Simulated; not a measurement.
# LiF (Fm-3m): S_F, q = 0, part 2 of 2

One charge state (0) of a substitutional impurity in LiF (Fm-3m), run in a cell of 54 host atoms with 1 F taken out and 1 S put in.

Plane-wave PAW DFT, PBEsol; relaxation and single points of a defect supercell.

So far: Set-up; Relaxing the atoms, PBEsol.

### Step 3. Levels and charges at this geometry

Level of this step: plane-wave PAW DFT, PBEsol; single point of a neutral defect supercell on the structure relaxed with PBEsol; PAW set soft_1.

The relaxed structure is kept and the sampling changed to a 2×2×2 shifted mesh. This run also reports how far each state near the gap is spread, and the spin density at the nuclei.

The sampling is now a 2×2×2 shifted mesh.

File q0_M1.point/input.yaml:

```yaml
crystal:
  checkpoint: "../q0_M1.relax.run"
  host: checkpoint
basis:
  ecutwfc: 420
  xc_grid: 2
hamiltonian:
  xc: pbesol
  pseudopotentials: { kind: paw, paw: { folder: soft_1 }, xc_functional: pbe }
kpoints:
  mp_grid: { grid: [2, 2, 2], shift: [0.5, 0.5, 0.5] }
magnetization:
  spin_polarized: true
  initial_magnetization: 1
  spin_locking: { lock_magnetization: hard }
scf:
  occupations: { method: fermi_dirac, width: 0.01 }
  max_iter: 80
output:
  forces: true
  eigenvalues: true
  charged_corrections:
    epsilon: 2.09
    static_epsilon: 9.46
    defect_position: [0.5, 0.5, 0.5]
  eigenstates: { localisation: true }
  populations: true
  efg: {}
checkpoint:
  read: "../q0_M1.relax.run"
  write: "../q0_M1.point.run"
  compress: false
  write_wavefunctions: false
  write_every: 100000
```

Command:

```sh
> dft run input.yaml --threads 4 --pin off --max-ram 7536MiB --backend cpu --events-out ev --progress --plain --runs-dir out
```

Numbers of over 12 decimals in the logs are rounded to 6 here.

Output:

```text
[...]
crystal.checkpoint: the structure is that of <dir>, a `relax` run, at its step 12: its result, under pbesol at a charge of 0 e; 54 atoms read, 0 with a starting moment; crystal.structure_sha256 for this input is
[...]
Crystal: 54 atoms, lattice volume = 434.138 Å³
Basis set: ecut = 420 eV, 8441 PW (Γ), exchange–correlation on 120×120×120 points (8 copies of the dense FFT grid, shifted against one another)
Bands: 189, of which v1, the nominal top of the filled ones, is band 135 counted from 1 (134 counted from 0)
Symmetry: 1 space group operations
[...]
k-points: 4 of 8 (time reversal used)
[...]
Starting moments: Σ|m| = 1 μB on 54 of 54 sites; this step starts from the density that it was given
[...]
SCF iter   8: F=-27256.662201 eV  HF=-27256.662201 eV  |F-HF|=1.33e-8  |Δ(HF+E_count)|=   1.72e-9  Δρ=1.43e-6 (↑1.33e-6 ↓1.43e-6)  dr2=1.74e-8  dr2_m=5.07e-10  M=1.000 μB ∫|m|=1.075 μB  ethr=2.75e-11  ⟨swp⟩=3.5  Hψ=3282  notcnv=0
SCF 1 converged in 8 iterations: F = -27256.662201 eV  dr2 = 1.74e-8
[...]
SCF converged after 8 iterations
Stability checked in part: among states of this total moment the steps that led to this state did not find it unstable. No probe was made; neither looks for a lower state of another moment (fixed_total_moment; see scf.lower_state_search)
Magnetization: 1.0000 μB (135.0000 up, 134.0000 down)
Absolute magnetization: 1.0722 μB (∫|ρ↑−ρ↓|, with the PAW one-centre terms)
[...]
Per-site moments (μB) at R_I (Å): [(1.4584833887085166e-5, 0.809949), (0.000372547, 0.820606), (0.000340909, 0.814833), [... 51 left out ...]
Free energy (F): -27256.662201 eV
[...]
Internal energy: -27256.662201 eV  (E = F + TS)
E sigma→0 (E₀):  -27256.662201 eV
Entropy (-TS):   -0.000000 eV (-0.000 meV/atom)
Fermi energy:    4.234540 (↑ 7.272110, ↓ 4.234540) eV
[...]
--- Forces (eV/Å), atoms counted from 1 ---
  atom   1  Li     0.00025644     0.00041030    -0.00025324
  atom   2  F     -0.00351825    -0.00063345     0.00465265
  [... 13 atoms left out ...]
  atom  16  F     -0.00878303    -0.00643684     0.00861843
  [... 11 atoms left out ...]
  atom  28  S     -0.00190714    -0.00173885     0.00415411
  atom  29  Li     0.00941190     0.00416164    -0.02372344
  [... 3 atoms left out ...]
  atom  33  Li     0.01782537    -0.01719546     0.00355027
  [... 1 atom left out ...]
  atom  35  Li    -0.01706531    -0.01904506    -0.00998459
  [... 4 atoms left out ...]
  atom  40  F      0.00847288     0.00651032    -0.00922659
  [... 3 atoms left out ...]
  atom  44  F      0.01675069    -0.01138635    -0.00017858
  atom  45  Li     0.01714859     0.02022596     0.01323352
  [... 1 atom left out ...]
  atom  47  Li    -0.01662587     0.01844524    -0.00656682
  [... 3 atoms left out ...]
  atom  51  Li    -0.00680397    -0.00338098     0.02177101
  [... 3 atoms left out ...]
  max |Σ_I F_I| component: 1.49e-7 eV/Å
--- PAW observables at the nuclei: V_zz in 10²¹ V/m², potentials from the cell's mean, atoms counted from 1 ---
  [... 30 lines on atoms farther from the defect left out ...]
  atom  16  F  V_zz =    -0.530959   η = 0.3280   by run symmetry: allowed
            electrostatic potential = -735.034908 V   contact ρ = 3115.328097 e/Å³   contact ρ_s (e/Å³): all electrons +0.157444, valence +0.220730
  [... 22 lines on atoms farther from the defect left out ...]
  atom  28  S  V_zz =   +32.537403   η = 0.0057   by run symmetry: allowed
[...]
atom  29  Li V_zz =    -0.116290   η = 0.3315   by run symmetry: allowed
[...]
atom  33  Li V_zz =    -0.108625   η = 0.3746   by run symmetry: allowed
[...]
atom  35  Li V_zz =    -0.098530   η = 0.4426   by run symmetry: allowed
[...]
atom  40  F  V_zz =    -0.531453   η = 0.3202   by run symmetry: allowed
[...]
atom  44  F  V_zz =    -0.457607   η = 0.9953   by run symmetry: allowed
[...]
atom  45  Li V_zz =    -0.098631   η = 0.4472   by run symmetry: allowed
[...]
atom  47  Li V_zz =    -0.108050   η = 0.3708   by run symmetry: allowed
[...]
atom  51  Li V_zz =    -0.115863   η = 0.3316   by run symmetry: allowed
[...]
--- Band table (eV; the first three rows and the last of 8) ---
[...]
[... further k-points left out ...]
--- Löwdin populations: 54 sites ---
  site symbol       q [e]    m [muB]
     0     Li      2.2193     0.0001
     1      F      7.7190     0.0005
  [... 13 atoms left out ...]
    15      F      7.7035     0.0275
  [... 11 atoms left out ...]
    27      S      6.6123     0.8361
    28     Li      2.2490     0.0009
  [... 3 atoms left out ...]
    32     Li      2.2482     0.0017
  [... 1 atom left out ...]
    34     Li      2.2471     0.0026
  [... 4 atoms left out ...]
    39      F      7.7035     0.0275
  [... 3 atoms left out ...]
    43      F      7.7055     0.0245
    44     Li      2.2471     0.0026
  [... 1 atom left out ...]
    46     Li      2.2482     0.0017
  [... 3 atoms left out ...]
    50     Li      2.2490     0.0010
  [... 3 atoms left out ...]
  spilling = 0.006033 (of n_electrons = 269.000000)
```

Wall time 66 s (4 threads of Arm Neoverse V1, shared host); peak memory 1.9 GiB; 4 min of CPU time.

The column dr2 measures how far the density is from self-consistency, as an energy; F and HF (Harris–Foulkes) agree once it is small.

Under PBEsol at a 2×2×2 shifted mesh the largest force component on this structure is 0.03 eV/Å.

From eigenstates.tsv, first k-point; energies on the run's zero. The participation number counts the atoms that a state is spread over, of 54; bands count from 0.

| spin | band | energy (eV) | occupation | participation | largest share on | share |
| --- | --- | --- | --- | --- | --- | --- |
| down | 128 | 1.138 | 1.00 | 16.0 | F10 | 0.10 |
| down | 129 | 1.147 | 1.00 | 16.0 | F54 | 0.10 |
| down | 130 | 1.160 | 1.00 | 25.5 | F4 | 0.06 |
| down | 131 | 1.182 | 1.00 | 25.5 | F52 | 0.05 |
| down | 132 | 4.003 | 1.00 | 2.6 | S28 | 0.61 |
| down | 133 | 4.110 | 1.00 | 2.7 | S28 | 0.60 |
| down | 134 | 4.510 | 0.00 | 2.6 | S28 | 0.62 |
| down | 135 | 10.721 | 0.00 | 51.7 | F6 | 0.02 |
| down | 136 | 11.629 | 0.00 | 44.6 | S28 | 0.04 |
| down | 137 | 11.768 | 0.00 | 45.9 | Li27 | 0.03 |
| down | 138 | 11.882 | 0.00 | 37.3 | S28 | 0.06 |
| up | 129 | 1.136 | 1.00 | 15.2 | F54 | 0.11 |
| up | 130 | 1.146 | 1.00 | 24.7 | F4 | 0.06 |
| up | 131 | 1.175 | 1.00 | 21.8 | F36 | 0.07 |
| up | 132 | 3.225 | 1.00 | 2.9 | S28 | 0.57 |
| up | 133 | 3.721 | 1.00 | 2.7 | S28 | 0.60 |
| up | 134 | 3.831 | 1.00 | 2.7 | S28 | 0.59 |
| up | 135 | 10.713 | 0.00 | 51.8 | F6 | 0.02 |
| up | 136 | 11.589 | 0.00 | 42.3 | S28 | 0.06 |
| up | 137 | 11.758 | 0.00 | 45.8 | Li15 | 0.03 |
| up | 138 | 11.798 | 0.00 | 34.5 | S28 | 0.08 |
| up | 139 | 11.826 | 0.00 | 35.3 | S28 | 0.07 |

Under PBEsol at the first k-point of a 2×2×2 shifted mesh, the highest filled state is spin down, spread over 3 of 54 atoms, and the lowest empty one, 0.40 eV above it, is spin down, spread over 3 of 54 atoms.

Löwdin populations of the atoms near the centre, and their excess over far atoms of the same element, which can also hold differences between inequivalent host sites (the log counts sites from 0):

| atom | distance from the centre (Å) | electrons | excess |
| --- | --- | --- | --- |
| S28 | 0.01 | 6.612 | - |
| Li51 | 2.21 | 2.249 | 0.029 |
| Li47 | 2.21 | 2.248 | 0.028 |
| Li29 | 2.22 | 2.249 | 0.029 |
| Li33 | 2.22 | 2.248 | 0.028 |
| Li35 | 2.23 | 2.247 | 0.027 |
| Li45 | 2.23 | 2.247 | 0.027 |
| F40 | 2.86 | 7.703 | -0.016 |

The largest moments in the atoms' spheres: S28 0.45, F16 0.03, F40 0.03, F12 0.03, F44 0.03, F10 0.02 μB.

Contact couplings A = (2/3) μ0 ge μB gN μN ρs / (2S h), for each element's most abundant magnetic isotope:

| atom | isotope | distance from the centre (Å) | contact spin density (e/Å³) | A (MHz) |
| --- | --- | --- | --- | --- |
| F16 | 19F | 2.86 | 0.157 | 98.2 |
| F40 | 19F | 2.86 | 0.157 | 98.1 |
| F12 | 19F | 2.87 | 0.137 | 85.2 |
| F44 | 19F | 2.87 | 0.136 | 84.8 |
| F10 | 19F | 2.89 | 0.115 | 72.0 |
| F46 | 19F | 2.88 | 0.115 | 71.8 |
| F30 | 19F | 2.93 | -0.0173 | -10.8 |
| F26 | 19F | 2.94 | -0.0173 | -10.8 |
| F24 | 19F | 2.93 | -0.0168 | -10.5 |
| F32 | 19F | 2.93 | -0.0167 | -10.4 |

From the caveats of place-levels on the PBEsol run of this state at a 2×2×2 shifted mesh, each cut to its opening words:

- charge 0 (1 μB): its alignment with the host at atomic sites is doubtful: the cell is too small to show whether the defect's potential has decayed: take a larger one

### Step 4. Outcome

| Quantity | Value |
| --- | --- |
| charge | 0 |
| total moment | 1.00 μB, locked in the input |
| energy gained in the first finished relaxation of this state as set up | 1.76 eV, from the randomly displaced start |
| largest displacement from the ideal sites | 0.25 Å |
| neighbours of S28 | Li 2.21, Li 2.21, Li 2.22, Li 2.22, Li 2.23, Li 2.23 Å |
| move of S28 off its site | 0.00 Å |
| highest filled state at the first k-point | spin down, spread over 3 of 54 atoms |
| lowest empty state at the first k-point | 0.40 eV above it, spin down, spread over 3 of 54 atoms |
| largest moment in an atom's sphere | 0.45 μB on S28 |
| largest contact hyperfine coupling | 98 MHz (19F, F16) |

**Reading.** At charge 0 the cell relaxes by 1.76 eV from its start (a figure that depends in part on that start) in its first finished relaxation; after the last one (PBEsol) atoms stand up to 0.25 Å from the ideal sites; at the first k-point the highest filled state is spread over 3 of 54 atoms and the lowest empty one lies 0.40 eV above it. place-levels (PBEsol) holds charge 0 at 1 μB, and puts (+1/0) at 2.18 eV and (0/−1) at 3.74 eV above the valence top, with a gap of 9.06 eV. The energy fell by 1.764 eV from the randomly displaced start; against the sites as typed, Li45 ends farthest off, by 0.25 Å, once the mean shift is taken out. Keep in mind: the images are only 8.5 Å apart; PBEsol makes the gap too small and tends to spread out bound carriers.

[Logs are printed without paths, hosts, clocks, repeated set-up lines and the standing remarks that a program may print on its own settings, such as how far it seeks lower states.]

[Hosts, paths, dates, database ids (printed as entryN), source tags and the programs' standing remarks are cut or masked in the printed files.]

[A defect's name tells the site on which it was built; relaxed atoms can leave that site.]

[For some hosts the program warned that the k-mesh of the response run may be too coarse for force constants and the static dielectric constant; such warnings are not shown here.]
